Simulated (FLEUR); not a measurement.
# ErZn: parallel and opposed starts, part 2 of 3

Does ErZn prefer parallel or opposed moments?

FLEUR MaX-R8.1; PBE with U = 8.2 eV, J = 0.7 eV on Er f; all-electron FLAPW, Dirac cores, scalar-relativistic bands.

So far, largest spin moment in the muffin-tin sphere (μB): step 2 (start 1: ferro +) 3.23.

### 3. Start 2: antiferro q=(0,1/2,1/2) +-

Reversing part of the moments tests the sign of the couplings between them.

The cell is doubled to 4 atoms to hold this order. The mesh is halved along the doubled vector, so that both cells sample the same points. The k list default-1 (kpts.xml, not shown) is a Γ-centred 6×3×6 mesh.

inp.xml reads:

```
<?xml version="1.0" encoding="UTF-8" standalone="no"?>
<fleurInput fleurInputVersion="0.39">
   <comment>
      ErZn
   </comment>
   <calculationSetup>
      <cutoffs Kmax="3.6" Gmax="10.8" GmaxXC="10.8" numbands="0"/>
      <scfLoop itmax="130" minDistance="0.0001" maxIterBroyd="15" imix="Anderson" alpha="0.05" precondParam="0.0" spinf="2.0" sdNocoIR="T"/>
      <coreElectrons ctail="T" frcor="F" kcrel="0" coretail_lmax="0"/>
      <xcFunctional name="pbe" relativisticCorrections="F"/>
      <magnetism jspins="2"/>
      <soc l_soc="F" theta="0.0" phi="0.0" spav="F"/>
      <expertModes spex="0" secvar="F"/>
      <geometryOptimization l_f="F" forcealpha="1.0" forcemix="BFGS" epsdisp="0.00001" epsforce="0.00001"/>
      <ldaU l_linMix="F" mixParam="0.05" spinf="1.0"/>
   </calculationSetup>
   <cell>
      <bzIntegration valenceElectrons="68.0" mode="hist" fermiSmearingEnergy="0.00183747">
         <kPointListSelection listName="default-1"/>
         <xi:include xmlns:xi="http://www.w3.org/2001/XInclude" href="kpts.xml"> </xi:include>
      </bzIntegration>
      <xi:include xmlns:xi="http://www.w3.org/2001/XInclude" href="sym.xml"> </xi:include>
      <bulkLattice scale="1.0">
         <bravaisMatrix>
            <row-1>    6.6289670977444501     0.0000000000000000     0.0000000000000000</row-1>
            <row-2>    0.0000000000000000    13.2579341954889003     0.0000000000000000</row-2>
            <row-3>    0.0000000000000000     6.6289670977444501     6.6289670977444501</row-3>
         </bravaisMatrix>
      </bulkLattice>
   </cell>
   <atomSpecies>
      <species name="Erbium (Er3.000" element="Er" atomicNumber="68">
         <mtSphere radius="2.8" gridPoints="925" logIncrement="0.014"/>
         <atomicCutoffs lmax="10" lnonsphr="8"/>
         <electronConfig flipSpins="F">
            <coreConfig>(1s1/2) (2s1/2) (2p1/2) (2p3/2) (3s1/2) (3p1/2) (3p3/2) (4s1/2) (3d3/2) (3d5/2) (4p1/2) (4p3/2) (4d3/2) (4d5/2)</coreConfig>
            <valenceConfig>(5s1/2) (5p1/2) (5p3/2) (6s1/2) (4f5/2) (4f7/2)</valenceConfig>
            <stateOccupation state="(4f5/2)" spinUp="3.0" spinDown="2.1428571428571"/>
            <stateOccupation state="(4f7/2)" spinUp="4.0" spinDown="2.8571428571429"/>
         </electronConfig>
         <energyParameters s="6" p="6" d="5" f="4"/>
         <ldaU l="3" U="8.2" J="0.7" l_amf="F"/>
         <lo type="SCLO" l="0" n="5" eDeriv="0"/>
         <lo type="SCLO" l="1" n="5" eDeriv="0"/>
      </species>
      <species name="Erbium (Er-3.000" element="Er" atomicNumber="68">
         <mtSphere radius="2.8" gridPoints="925" logIncrement="0.014"/>
         <atomicCutoffs lmax="10" lnonsphr="8"/>
         <electronConfig flipSpins="F">
            <coreConfig>(1s1/2) (2s1/2) (2p1/2) (2p3/2) (3s1/2) (3p1/2) (3p3/2) (4s1/2) (3d3/2) (3d5/2) (4p1/2) (4p3/2) (4d3/2) (4d5/2)</coreConfig>
            <valenceConfig>(5s1/2) (5p1/2) (5p3/2) (6s1/2) (4f5/2) (4f7/2)</valenceConfig>
            <stateOccupation state="(4f5/2)" spinUp="2.1428571428571" spinDown="3.0"/>
            <stateOccupation state="(4f7/2)" spinUp="2.8571428571429" spinDown="4.0"/>
         </electronConfig>
         <energyParameters s="6" p="6" d="5" f="4"/>
         <ldaU l="3" U="8.2" J="0.7" l_amf="F"/>
         <lo type="SCLO" l="0" n="5" eDeriv="0"/>
         <lo type="SCLO" l="1" n="5" eDeriv="0"/>
      </species>
      <species name="Zinc (Zn)" element="Zn" atomicNumber="30">
         <mtSphere radius="2.8" gridPoints="925" logIncrement="0.014"/>
         <atomicCutoffs lmax="10" lnonsphr="8"/>
         <electronConfig flipSpins="F">
            <coreConfig>(1s1/2) (2s1/2) (2p1/2) (2p3/2) (3s1/2) (3p1/2) (3p3/2)</coreConfig>
            <valenceConfig>(4s1/2) (3d3/2) (3d5/2)</valenceConfig>
         </electronConfig>
         <energyParameters s="4" p="4" d="3" f="4"/>
      </species>
   </atomSpecies>
   <atomGroups>
      <atomGroup species="Erbium (Er3.000">
         <relPos label="                   1">.0000000000 .0000000000 .0000000000</relPos>
         <force calculate="T" relaxXYZ="TTT"/>
      </atomGroup>
      <atomGroup species="Erbium (Er-3.000">
         <relPos label="                   2">.0000000000 1.000/2.000 .0000000000</relPos>
         <force calculate="T" relaxXYZ="TTT"/>
      </atomGroup>
      <atomGroup species="Zinc (Zn)">
         <relPos label="                   3">1.000/2.000 .0000000000 1.000/2.000</relPos>
         <relPos label="                   4">1.000/2.000 1.000/2.000 1.000/2.000</relPos>
         <force calculate="T" relaxXYZ="TTT"/>
      </atomGroup>
   </atomGroups>
   <output dos="F" band="F" slice="F">
      <bandDOS minEnergy="-.5*Htr" maxEnergy="0.5*Htr" sigma="0.015" storeEVData="T"/>
      <plotting iplot="0" polar="F">
         <plot TwoD="T" vec1="  1.0  0.0  0.0" vec2="  0.0  1.0  0.0" vec3="  0.0  0.0  1.0" zero="  0.0  0.0  0.0" file="plot"/>
      </plotting>
      <moessbauerParams electricFieldGradient="F" isomerShift="F" coreHyperfine="F" valenceHyperfine="F"/>
   </output>
</fleurInput>
```

crystal.txt reads:

```
ErZn
&input film=F cartesian=F /
3.50789832000  0.00000000000  0.00000000000
0.00000000000  7.01579664000  0.00000000000
0.00000000000  3.50789832000  3.50789832000
1.8897261246
1.0 1.0 1.0

4
68 0.00000000000  0.00000000000  0.00000000000 : 3.000
68 0.00000000000  0.50000000000  0.00000000000 : -3.000
30 0.50000000000  0.00000000000  0.50000000000
30 0.50000000000  0.50000000000  0.50000000000

&kpt div1=6 div2=3 div3=6 gamma=T /
```

Command:

```sh
$ OMP_NUM_THREADS=1 inpgen -f crystal.txt > inpgen.log  # inp.xml is then edited as shown
$ OMP_NUM_THREADS=1 mpirun -n 4 fleur_MPI > fleur.log
```

Output:

```text
[banner, memory and clock lines left out]
Welcome to FLEUR        (www.flapw.de)
      MaX-Release 8.1          (www.max-centre.eu)

 ========== k-point set info ==========
 Selected k-point list: default-1
 k-point list type: mesh
 6 x 3 x 6
 Number of k points: 32

 ------------Calculation Setup---------------------------
 Number of PE/node        :            4
 Number of OMP-threads    :            1
 k-points in parallel     :            4
 pe's per k-point         :            1
 No of k-point loops      :            8
 Eigenvalue solver        :       lapack
 Number of basis functions:          503
 Approximate size of matrices (H+S) per k-point:         0.004 GB
 Iteration:     1   Distance:      53.10723906 me/bohr^3
 Iteration:     2   Distance:      49.65379493 me/bohr^3
 Iteration:     3   Distance:      40.40205742 me/bohr^3
 Iteration:     4   Distance:     117.86957155 me/bohr^3
 Iteration:     5   Distance:      95.08367537 me/bohr^3
 Iteration:     6   Distance:      47.10395894 me/bohr^3
 Iteration:     7   Distance:      13.36626166 me/bohr^3
 Iteration:     8   Distance:       8.98891690 me/bohr^3
 Iteration:     9   Distance:       7.07443533 me/bohr^3
 Iteration:    10   Distance:       6.13189206 me/bohr^3
 Iteration:    11   Distance:       3.86930991 me/bohr^3
 Iteration:    12   Distance:       3.44327695 me/bohr^3
 Iteration:    13   Distance:       0.70911498 me/bohr^3
 Iteration:    14   Distance:       0.19004119 me/bohr^3
 Iteration:    15   Distance:       0.09037279 me/bohr^3
 Iteration:    16   Distance:       0.08509114 me/bohr^3
 Iteration:    17   Distance:       0.06631105 me/bohr^3
 Iteration:    18   Distance:       0.02091708 me/bohr^3
 Iteration:    19   Distance:       0.01153588 me/bohr^3
 Iteration:    20   Distance:       0.01142076 me/bohr^3
 Iteration:    21   Distance:       0.00752269 me/bohr^3
 Iteration:    22   Distance:       0.00245194 me/bohr^3
 Iteration:    23   Distance:       0.00145394 me/bohr^3
 Iteration:    24   Distance:       0.00090972 me/bohr^3
 Iteration:    25   Distance:       0.00038064 me/bohr^3
 Iteration:    26   Distance:       0.00017074 me/bohr^3
 Iteration:    27   Distance:       0.00008776 me/bohr^3

 ********************************************************************
 Run finished successfully
 Stop message:
   all done
 ********************************************************************

--- out.xml (last complete iteration) ---
<iteration numberForCurrentRun="   27" overallNumber="   27">
         [... left out ...]
         <bandgap value="0.0000012175" units="eV"/>
         <sumValenceSingleParticleEnergies value="-11.7163501143" units="Htr"/>
         <FermiEnergy value="0.2888573174" units="Htr"/>
         <valenceDensity>
            <mtCharges spin="1">
               <mtCharge atomType="1" total="11.6308114" s="1.1358868" p="3.0438196" d="0.4642664" f="6.9851617"/>
               <mtCharge atomType="2" total="8.5365351" s="1.1291620" p="3.0333008" d="0.3775934" f="3.9947787"/>
               <mtCharge atomType="3" total="5.9024092" s="0.5105159" p="0.4346463" d="4.9489020" f="0.0054456"/>
            </mtCharges>
            <mtCharges spin="2">
               <mtCharge atomType="1" total="8.5365334" s="1.1291620" p="3.0333006" d="0.3775919" f="3.9947786"/>
               <mtCharge atomType="2" total="11.6308119" s="1.1358868" p="3.0438196" d="0.4642669" f="6.9851617"/>
               <mtCharge atomType="3" total="5.9024091" s="0.5105159" p="0.4346462" d="4.9489019" f="0.0054456"/>
            </mtCharges>
            <spinDependentCharge spin="1" total="34.0000013" interstitial="2.0278363" mtSpheres="31.9721650"/>
            <spinDependentCharge spin="2" total="33.9999987" interstitial="2.0278352" mtSpheres="31.9721635"/>
            <totalCharge value="68.0000000000"/>
         </valenceDensity>
         [... left out ...]
         <magneticMomentsInMTSpheres units="muBohr">
            <globalMagMoment atomType="1" vec="0.00000   0.00000   3.09428"/>
            <localMagMoment atomType="1" vec="0.00000   0.00000   3.09428"/>
            <globalMagMoment atomType="2" vec="0.00000   0.00000  -3.09428"/>
            <localMagMoment atomType="2" vec="0.00000   0.00000  -3.09428"/>
            <globalMagMoment atomType="3" vec="0.00000   0.00000   0.00000"/>
            <localMagMoment atomType="3" vec="0.00000   0.00000   0.00000"/>
         </magneticMomentsInMTSpheres>
         [... left out ...]
         <totalEnergy value="   -29791.7031462798" units="Htr">
            <sumOfEigenvalues value="   -18128.0594922430">
               <coreElectrons value="-18116.3431421287"/>
               <valenceElectrons value="-11.7163501143"/>
            </sumOfEigenvalues>
            <densityCoulombPotentialIntegral value="-49789.5696995383"/>
            <densityEffectivePotentialIntegral value="-50706.1384754367"/>
            <chargeDenXCDenIntegral value="-701.7833463004"/>
            <FockExchangeEnergyValence value="0.0000000000"/>
            <FockExchangeEnergyCore value="0.0000000000"/>
         [... left out ...]
            <dftUCorrection value="-3.0078695285"/>
            <tkbTimesEntropy value="0.0010952652"/>
            <freeEnergy value="-29791.7042415450"/>
            <extrapolationTo0K value="-29791.7036939124"/>
         </totalEnergy>
         [... left out ...]
         <ldaUDensityMatrixConvergence>
            <distance spin="1" distance="0.000007"/>
            <distance spin="2" distance="0.000007"/>
         </ldaUDensityMatrixConvergence>
         <densityConvergence units="me/bohr^3">
            <chargeDensity spin="1" distance="0.0000595029"/>
            <chargeDensity spin="2" distance="0.0000590973"/>
            <overallChargeDensity distance="0.0000797763"/>
            <spinDensity distance="0.0000877605"/>
         </densityConvergence>
      </iteration>
```

Elapsed: 68 s, on 4 MPI ranks of Intel Xeon Platinum 8375C at 2.90GHz (Ice Lake), shared host; peak memory 0.45 GiB; 4.5 min of CPU time.

Spin moment in the muffin-tin sphere by atom:

| atom | spin moment in the muffin-tin sphere (μB) |
| --- | --- |
| Er1 | 3.09 |
| Er2 | -3.09 |
| Zn3 | 0.00 |
| Zn4 | 0.00 |

Read from the output:

```
free energy                                                       : -810673.5710 eV
program's band gap on this mesh (in a metal only a level spacing) : 1.22e-6 eV
magnetization                                                     : 0 μB
final state                                                       : antiferromagnetic
```

It lies 26.4 meV a seeded atom over the first start, and its largest moment is 3.09 μB against 3.23 μB.

### 4. Order 3, typed as antiferro q=(0,0,1/2) +-

Reversing part of the moments tests the sign of the couplings between them.

This order needs a doubled cell of 4 atoms. The mesh is halved along the doubled vector, so that both cells sample the same points. The k list default-1 (kpts.xml, not shown) is a Γ-centred 6×6×3 mesh.

inp.xml: that of step 3 with these lines changed.

```diff
@@ -25,4 +25,4 @@
             <row-1>    6.6289670977444501     0.0000000000000000     0.0000000000000000</row-1>
-            <row-2>    0.0000000000000000    13.2579341954889003     0.0000000000000000</row-2>
-            <row-3>    0.0000000000000000     6.6289670977444501     6.6289670977444501</row-3>
+            <row-2>    0.0000000000000000     6.6289670977444501     0.0000000000000000</row-2>
+            <row-3>    0.0000000000000000     0.0000000000000000    13.2579341954889003</row-3>
          </bravaisMatrix>
@@ -75,3 +75,3 @@
       <atomGroup species="Erbium (Er-3.000">
-         <relPos label="                   2">.0000000000 1.000/2.000 .0000000000</relPos>
+         <relPos label="                   2">.0000000000 .0000000000 1.000/2.000</relPos>
          <force calculate="T" relaxXYZ="TTT"/>
@@ -79,4 +79,4 @@
       <atomGroup species="Zinc (Zn)">
-         <relPos label="                   3">1.000/2.000 .0000000000 1.000/2.000</relPos>
-         <relPos label="                   4">1.000/2.000 1.000/2.000 1.000/2.000</relPos>
+         <relPos label="                   3">1.000/2.000 1.000/2.000 1.000/4.000</relPos>
+         <relPos label="                   4">1.000/2.000 1.000/2.000 -1.000/4.000</relPos>
          <force calculate="T" relaxXYZ="TTT"/>
```

crystal.txt reads:

```
ErZn
&input film=F cartesian=F /
3.50789832000  0.00000000000  0.00000000000
0.00000000000  3.50789832000  0.00000000000
0.00000000000  0.00000000000  7.01579664000
1.8897261246
1.0 1.0 1.0

4
68 0.00000000000  0.00000000000  0.00000000000 : 3.000
68 0.00000000000  0.00000000000  0.50000000000 : -3.000
30 0.50000000000  0.50000000000  0.25000000000
30 0.50000000000  0.50000000000  0.75000000000

&kpt div1=6 div2=6 div3=3 gamma=T /
```

Output:

```text
[banner, memory and clock lines left out]
Welcome to FLEUR        (www.flapw.de)
      MaX-Release 8.1          (www.max-centre.eu)

 ========== k-point set info ==========
 Selected k-point list: default-1
 k-point list type: mesh
 6 x 6 x 3
 Number of k points: 20

 [... set-up left out ...]
 Iteration:     1   Distance:      53.10297809 me/bohr^3
 Iteration:     2   Distance:      49.66304477 me/bohr^3
 Iteration:     3   Distance:      40.36601876 me/bohr^3
 Iteration:     4   Distance:     118.78837064 me/bohr^3
 Iteration:     5   Distance:      98.15486030 me/bohr^3
[...]
[... left out ...]
            <freeEnergy value="-29791.7051841120"/>
            <extrapolationTo0K value="-29791.7046905179"/>
         </totalEnergy>
         [... left out ...]
         <ldaUDensityMatrixConvergence>
            <distance spin="1" distance="0.000001"/>
            <distance spin="2" distance="0.000001"/>
         </ldaUDensityMatrixConvergence>
         <densityConvergence units="me/bohr^3">
            <chargeDensity spin="1" distance="0.0000650852"/>
            <chargeDensity spin="2" distance="0.0000529595"/>
            <overallChargeDensity distance="0.0000938057"/>
            <spinDensity distance="0.0000726780"/>
         </densityConvergence>
      </iteration>
```

It took 54 s on 4 MPI ranks; peak memory 0.4 GiB; 3.6 min of CPU time.

Spin moment in the muffin-tin sphere by atom:

| atom | spin moment in the muffin-tin sphere (μB) |
| --- | --- |
| Er1 | 3.16 |
| Er2 | -3.16 |
| Zn3 | 0.00 |
| Zn4 | 0.00 |

This step gave:

| Item | Value |
| --- | --- |
| free energy | -810673.5967 eV |
| program's band gap on this mesh (in a metal only a level spacing) | 1.58e-4 eV |
| magnetization | 0 μB |
| final state | antiferromagnetic |

It lies 13.5 meV a seeded atom over the first start, and its largest moment is 3.16 μB against 3.23 μB.

### 5. A faulty input

An input with a fault is tried, to see how the program answers.

inp.xml reads:

```
<?xml version="1.0" encoding="UTF-8" standalone="no"?>
<fleurInput fleurInputVersion="0.39">
   <comment>
      ErZn
   </comment>
   <calculationSetup>
      <cutoffs kmax="3.6" Gmax="10.8" GmaxXC="10.8" numbands="0"/>
      <scfLoop itmax="50" minDistance="0.0001" maxIterBroyd="15" imix="Anderson" alpha="0.05" precondParam="0.0" spinf="2.0" sdNocoIR="T"/>
      <coreElectrons ctail="T" frcor="F" kcrel="0" coretail_lmax="0"/>
      <xcFunctional name="pbe" relativisticCorrections="F"/>
      <magnetism jspins="2"/>
      <soc l_soc="F" theta="0.0" phi="0.0" spav="F"/>
      <expertModes spex="0" secvar="F"/>
      <geometryOptimization l_f="F" forcealpha="1.0" forcemix="BFGS" epsdisp="0.00001" epsforce="0.00001"/>
      <ldaU l_linMix="F" mixParam="0.05" spinf="1.0"/>
   </calculationSetup>
   <cell>
      <bzIntegration valenceElectrons="34.0" mode="hist" fermiSmearingEnergy="0.00183747">
         <kPointListSelection listName="default-1"/>
         <xi:include xmlns:xi="http://www.w3.org/2001/XInclude" href="kpts.xml"> </xi:include>
      </bzIntegration>
      <xi:include xmlns:xi="http://www.w3.org/2001/XInclude" href="sym.xml"> </xi:include>
      <bulkLattice scale="1.0">
         <bravaisMatrix>
            <row-1>    6.6289670977444501     0.0000000000000000     0.0000000000000000</row-1>
            <row-2>    0.0000000000000000     6.6289670977444501     0.0000000000000000</row-2>
            <row-3>    0.0000000000000000     0.0000000000000000     6.6289670977444501</row-3>
         </bravaisMatrix>
      </bulkLattice>
   </cell>
   <atomSpecies>
      <species name="Erbium (Er3.000" element="Er" atomicNumber="68">
         <mtSphere radius="2.8" gridPoints="925" logIncrement="0.014"/>
         <atomicCutoffs lmax="10" lnonsphr="8"/>
         <electronConfig flipSpins="F">
            <coreConfig>(1s1/2) (2s1/2) (2p1/2) (2p3/2) (3s1/2) (3p1/2) (3p3/2) (4s1/2) (3d3/2) (3d5/2) (4p1/2) (4p3/2) (4d3/2) (4d5/2)</coreConfig>
            <valenceConfig>(5s1/2) (5p1/2) (5p3/2) (6s1/2) (4f5/2) (4f7/2)</valenceConfig>
            <stateOccupation state="(4f5/2)" spinUp="3.0" spinDown="2.1428571428571"/>
            <stateOccupation state="(4f7/2)" spinUp="4.0" spinDown="2.8571428571429"/>
         </electronConfig>
         <energyParameters s="6" p="6" d="5" f="4"/>
         <ldaU l="3" U="8.2" J="0.7" l_amf="F"/>
         <lo type="SCLO" l="0" n="5" eDeriv="0"/>
         <lo type="SCLO" l="1" n="5" eDeriv="0"/>
      </species>
      <species name="Zinc (Zn)" element="Zn" atomicNumber="30">
         <mtSphere radius="2.8" gridPoints="925" logIncrement="0.014"/>
         <atomicCutoffs lmax="10" lnonsphr="8"/>
         <electronConfig flipSpins="F">
            <coreConfig>(1s1/2) (2s1/2) (2p1/2) (2p3/2) (3s1/2) (3p1/2) (3p3/2)</coreConfig>
            <valenceConfig>(4s1/2) (3d3/2) (3d5/2)</valenceConfig>
         </electronConfig>
         <energyParameters s="4" p="4" d="3" f="4"/>
      </species>
   </atomSpecies>
   <atomGroups>
      <atomGroup species="Erbium (Er3.000">
         <relPos label="                   1">.0000000000 .0000000000 .0000000000</relPos>
         <force calculate="T" relaxXYZ="TTT"/>
      </atomGroup>
      <atomGroup species="Zinc (Zn)">
         <relPos label="                   2">1.000/2.000 1.000/2.000 1.000/2.000</relPos>
         <force calculate="T" relaxXYZ="TTT"/>
      </atomGroup>
   </atomGroups>
   <output dos="F" band="F" slice="F">
      <bandDOS minEnergy="-.5*Htr" maxEnergy="0.5*Htr" sigma="0.015" storeEVData="T"/>
      <plotting iplot="0" polar="F">
         <plot TwoD="T" vec1="  1.0  0.0  0.0" vec2="  0.0  1.0  0.0" vec3="  0.0  0.0  1.0" zero="  0.0  0.0  0.0" file="plot"/>
      </plotting>
      <moessbauerParams electricFieldGradient="F" isomerShift="F" coreHyperfine="F" valenceHyperfine="F"/>
   </output>
</fleurInput>
```

crystal.txt reads:

```
ErZn
&input film=F cartesian=F /
3.50789832000  0.00000000000  0.00000000000
0.00000000000  3.50789832000  0.00000000000
0.00000000000  0.00000000000  3.50789832000
1.8897261246
1.0 1.0 1.0

2
68 0.00000000000  0.00000000000  0.00000000000 : 3.000
30 0.50000000000  0.50000000000  0.50000000000

&kpt div1=6 div2=6 div3=6 gamma=T /
```

Output:

```text
Welcome to FLEUR        (www.flapw.de)
      MaX-Release 8.1          (www.max-centre.eu)
inp.xml:7: Schemas validity error : Element 'cutoffs', attribute 'kmax': The attribute 'kmax' is not allowed.
inp.xml:7: Schemas validity error : Element 'cutoffs': The attribute 'Kmax' is required but missing.
**************FLEUR-Error*****************
Error message: XML document cannot be validated against Schema.
Error occurred in subroutine: xml%ValidateDoc
Hint: If there are no details listed above this message use 'xmllint --xinclude --schema FleurInputSchema.xsd inp.xml'.
Error from PE:0/4
*****************************************

Memory (rank 0): 0.030 GB (peak 0.027 GB)
```

The job ended after 2.7 s (4 MPI ranks; peak memory 0.12 GiB).

The program refused the input before any cycle.

The program's message: “XML document cannot be validated against Schema.”

The fault in the input: a misspelt attribute.

The schema is strict about names and their case: Kmax.

[end of part 2 of 3]

[Logs and program files are shortened in this print: banners, set-up blocks, solver, clock and traceback lines can be left out without a mark of their own.]

[Logs are printed without paths, hosts, clocks, repeated set-up lines and the standing remarks that a program may print on its own settings, such as how far it seeks lower states.]

[Hosts, paths, dates, database ids (printed as entryN), source tags and the programs' standing remarks are cut or masked in the printed files.]

[Where a cell is said to come from a database of computed structures, the database is the Materials Project.]
